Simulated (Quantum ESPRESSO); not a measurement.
# NiTe2 (Melonite): magnetism against biaxial strain, part 2 of 2

How does biaxial strain change the magnetic state of NiTe2 (Melonite)?

Quantum ESPRESSO 7.5; PBE with U = 6 eV on Ni d (ortho-atomic projectors); plane waves with GBRV 1.5 PBE potentials, no spin-orbit coupling.

So far: Set-up; Biaxial 0.96, ferro +; Biaxial 0.96, antiferro q=(0,0,1/2) +-; Biaxial 0.96, no spin polarisation.

The database entry behind the starting cell differs from later determinations by our own check (c about 0.7 % long), so it need not match the best structure at ambient conditions.

### Step 5. Biaxial 1.04, ferro +

Contents of pw.in:

```
&CONTROL
  calculation = 'scf'
  prefix = 'pwscf'
  outdir = './tmp'
  pseudo_dir = './pseudo'
  disk_io = 'nowf'
  tprnfor = .true.
  tstress = .true.
/
&SYSTEM
  ibrav = 0
  celldm(1) = 8
  nat = 3
  ntyp = 2
  ecutwfc = 40
  ecutrho = 280
  nbnd = 23
  occupations = 'smearing'
  smearing = 'fd'
  degauss = 0.00367493
  nspin = 2
  starting_magnetization(1) = 0.1111
  starting_magnetization(2) = 0
/
&ELECTRONS
  conv_thr = 6d-09
  electron_maxstep = 150
  mixing_beta = 0.3
/
ATOMIC_SPECIES
Ni     58.6934 ni_pbe_v1.4.uspp.F.UPF
Te    127.6000 te_pbe_v1.uspp.F.UPF
CELL_PARAMETERS alat
   0.9485102337334    0.0000000000000    0.0000000000000
  -0.4742551168667    0.8214339581598    0.0000000000000
   0.0000000000000    0.0000000000000    1.2512349102678
ATOMIC_POSITIONS crystal
Ni      0.0000000000    0.0000000000    0.0000000000
Te      0.3333333333    0.6666666667    0.2500000000
Te      0.6666666667    0.3333333333    0.7500000000
K_POINTS automatic
6 6 6 0 0 0
HUBBARD {ortho-atomic}
U Ni-3d 6.0000
```

Command:

```
> OMP_NUM_THREADS=1 mpirun -n 2 pw.x -nk 2 -in pw.in > pw.out
```

The log of the run:

```text
     [... lines left out ...]
Program PWSCF v.7.5 starts
     [... lines left out ...]
     number of atoms/cell      =            3
     [... lines left out ...]
     number of electrons       =        30.00
     number of Kohn-Sham states=           23
     kinetic-energy cutoff     =      40.0000  Ry
     charge density cutoff     =     280.0000  Ry
     scf convergence threshold =      6.0E-09
     [... lines left out ...]
     12 Sym. Ops., with inversion, found
     [... lines left out ...]
     number of k points=    34  Fermi-Dirac smearing, width (Ry)=  0.0037
     [... lines left out ...]
     iteration # 22     ecut=    40.00 Ry     beta= 0.30
     [... lines left out ...]
     Magnetic moment per site  (integrated on atomic sphere of radius R)
     atom   1 (R=0.260)  charge= 17.0105  magn=  0.8234
     atom   2 (R=0.260)  charge=  2.9856  magn= -0.0975
     atom   3 (R=0.260)  charge=  2.9856  magn= -0.0975
     [... lines left out ...]
     Tr[ns(  1)] (up, down, total) =   4.78798  3.95862  8.74660
     [... lines left out ...]
     the Fermi energy is     8.1985 ev
!    total energy              =    -396.11006261 Ry
     estimated scf accuracy    <          2.7E-09 Ry
     smearing contrib. (-TS)   =      -0.00088666 Ry
     [... lines left out ...]
     total magnetization       =     0.46 Bohr mag/cell
     absolute magnetization    =     1.23 Bohr mag/cell
     convergence has been achieved in  22 iterations
     [... lines left out ...]
     Total force =     0.003176     Total SCF correction =     0.000002
     [... lines left out ...]
          total   stress  (Ry/bohr**3)                   (kbar)     P=      -28.68
     [... lines left out ...]
```

Run time: 61 s. Hardware: 2 MPI ranks of Intel Xeon Platinum 8259CL at 2.50GHz (Skylake/Cascade Lake), shared host; peak memory 0.4 GiB; 2 min of CPU time.

Read from the output:

| Quantity | Value |
| --- | --- |
| smearing term TS | 0.01206 eV |
| pressure | -2.868 GPa |
| magnetization | 0.461 μB |
| absolute magnetization | 1.235 μB |
| final state | ferromagnetic |
| largest moment | 0.8234 μB |

### Step 6. A faulty input

One input was spoiled on purpose, to see how the program answers.

pw.in, as its differences from that of step 5:

```diff
@@ -11,3 +11,2 @@
   ibrav = 0
-  celldm(1) = 8
   nat = 3
@@ -23,6 +22,5 @@
   starting_magnetization(2) = 0
-/
 &ELECTRONS
   conv_thr = 6d-09
-  electron_maxstep = 150
+  electron_maxstep = 50
   mixing_beta = 0.3
@@ -32,6 +30,6 @@
 Te    127.6000 te_pbe_v1.uspp.F.UPF
-CELL_PARAMETERS alat
-   0.9485102337334    0.0000000000000    0.0000000000000
-  -0.4742551168667    0.8214339581598    0.0000000000000
-   0.0000000000000    0.0000000000000    1.2512349102678
+CELL_PARAMETERS angstrom
+   3.8610000000    0.0000000000    0.0000000000
+  -1.9305000000    3.3437240840    0.0000000000
+   0.0000000000    0.0000000000    5.2970000000
 ATOMIC_POSITIONS crystal
```

The log of the run:

```text
     [... lines left out ...]
Program PWSCF v.7.5 starts
     Error in routine  read_namelists (1):
      bad line in namelist &system: "&ELECTRONS" (error could be in the previous line)
 %%%%%%%%%%%%%%%%%%%%%%%%%%%%%%%%%%%%%%%%%%%%%%%%%%%%%%%%%%%%%%%%%%%%%%%%%%%%%%
     stopping ...
```

Elapsed: 0.65 s, on 2 MPI ranks; peak memory 0.05 GiB.

The program refused the input before any cycle.

The program's message: “read_namelists (1): bad line in namelist &system: "&ELECTRONS" (error could be in the previous line)”

The fault put into the input: a namelist without its slash.

### Step 7. Trends

The runs not shown differ from these in the moved quantity alone.

Weakly magnetic means a largest site moment between 0.06 and 0.15 μB, which need not be converged. States, by row:

```tsv
biaxial	ferro +	antiferro q=(0,0,1/2) +-	no spin polarisation
0.96	non-magnetic	non-magnetic	non-magnetic
0.98	non-magnetic	non-magnetic	non-magnetic
1	weakly magnetic	non-magnetic	non-magnetic
1.02	ferromagnetic	weakly magnetic	non-magnetic
1.04	ferromagnetic	antiferromagnetic	non-magnetic
```

Table of largest site moment by biaxial:

```tsv
biaxial (factor)	ferro + (μB)	antiferro q=(0,0,1/2) +- (μB)
0.9600	4.8e-5	6.4e-4
0.9800	2.0e-4	7.5e-4
1.0000	0.0855	5.9e-4
1.0200	0.684	0.148
1.0400	0.823	0.667
```

Table of energy less that of the parallel start by biaxial; values in meV a seeded atom:

```tsv
biaxial (factor)	antiferro q=(0,0,1/2) +-	no spin polarisation
0.9600	0	-0.0503
0.9800	0	-0.0507
1.0000	-0.0475	-0.0985
1.0200	39.3	39.3
1.0400	60.1	78.5
```

The energy over the lowest by biaxial; values in meV an atom:

```tsv
biaxial (factor)	ferro +	antiferro q=(0,0,1/2) +-	no spin polarisation
0.9600	87.6	87.6	87.6
0.9800	36.7	36.7	36.7
1.0000	13.2	13.2	13.2
1.0200	0	13.1	13.1
1.0400	6.26	26.3	32.4
```

### Step 8. What came out

| Item | Value |
| --- | --- |
| moment, parallel start | 4.8e-5 to 0.823 μB |
| states met from these starts | antiferromagnetic, ferromagnetic, non-magnetic and weakly magnetic |

What this shows: The parallel start holds a moment of 0.15 μB or more only at 1.02 and 1.04. Some or all runs of the second start lost their moments or typed signs, and their energies are those of the state reached. The largest moment of the start antiferro q=(0,0,1/2) +- lies between 5.9e-4 and 0.667 μB. Degenerate orbitals of a corrected shell are partly filled. Whether a state of lower symmetry lies under this one was not tested; under a U it often does.

[Logs and program files are shortened in this print: banners, set-up blocks, solver, clock and traceback lines can be left out without a mark of their own.]

[Logs are printed without paths, hosts, clocks, repeated set-up lines and the standing remarks that a program may print on its own settings, such as how far it seeks lower states.]

[Hosts, paths, dates, database ids (printed as entryN), source tags and the programs' standing remarks are cut or masked in the printed files.]

[Where a cell is said to come from a database of computed structures, the database is the Materials Project.]
